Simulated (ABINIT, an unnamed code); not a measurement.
AlN (F-43m), treated twice.

```xyz
2
Lattice="0.0000 2.1840 2.1840 2.1840 0.0000 2.1840 2.1840 2.1840 0.0000" Properties=species:S:1:pos:R:3 pbc="T T T"
Al    0.0000    0.0000    0.0000
N     3.2760    3.2760    3.2760
```

The cell and positions are those that the Materials Project relaxed with its own functionals (PBE, PBE+U or r2SCAN), kept fixed. This is not the form that AlN usually takes at ambient conditions.

The first (ABINIT, G0W0 on PBE, norm-conserving files, 6×6×6 mesh, 29 bands, screening to 141.5 eV, Godby-Needs plasmon pole) moved the gap on the mesh from 3.32 eV to 4.27 eV.

**Question.** What gap does the second give (ABINIT, one-shot COHSEX on PBE, norm-conserving files, 6×6×6 mesh, 29 bands, screening to 141.5 eV, static)?

5.43 eV, that is +1.15 eV from the first. The static limit lacks the factor Z and usually overshoots.

In the one-shot COHSEX run levels were corrected at 2 k points alone, so a gap called «on the mesh» is the least over those, and an edge elsewhere would be missed.

Measured cost of this study's runs, whether or not they are used above (ABINIT, PBE, AlN, 2 atoms, cutoff 36 Ha), all on 1 thread of Arm Neoverse V1, shared host:

| run | k-mesh | bands | screening cutoff | frequencies | wall time |
| --- | --- | --- | --- | --- | --- |
| SCF | 8×8×8 | – | – | – | 11 s |
| states at fixed density | 6×6×6 | 72 | – | – | 30 s |
| screening | 6×6×6 | 29 | 5.2 Ha | plasmon pole | 25 s |
| G0W0 self-energy | 6×6×6 | 29 | 5.2 Ha | plasmon pole | 4.5 s |
| one-shot COHSEX self-energy | 6×6×6 | 29 | 5.2 Ha | – | 2.5 s |

Each time is that of one step. Some steps read the files of earlier runs, which need not all be listed here.

[Paths, hosts, dates, memory and timing lines, banners, echoed tables and standing remarks are left out of the program output.]

[Logs are printed without paths, hosts, clocks, repeated set-up lines and the standing remarks that a program may print on its own settings, such as how far it seeks lower states.]

[Runs of the session that timed out or met a known fault of the program may be left out.]

[Hosts, paths, dates, database ids (printed as entryN), source tags and the programs' standing remarks are cut or masked in the printed files.]

[G0W0 gaps are taken among the corrected bands and points alone; a level outside them can change the order at an edge.]

[Where the unnamed code stands beside ABINIT at settings called matched, ABINIT's density can come from a denser mesh and the files from another edition; pairs whose starting gaps differed by over 0.03 eV were left out, so agreement reads better than it is.]
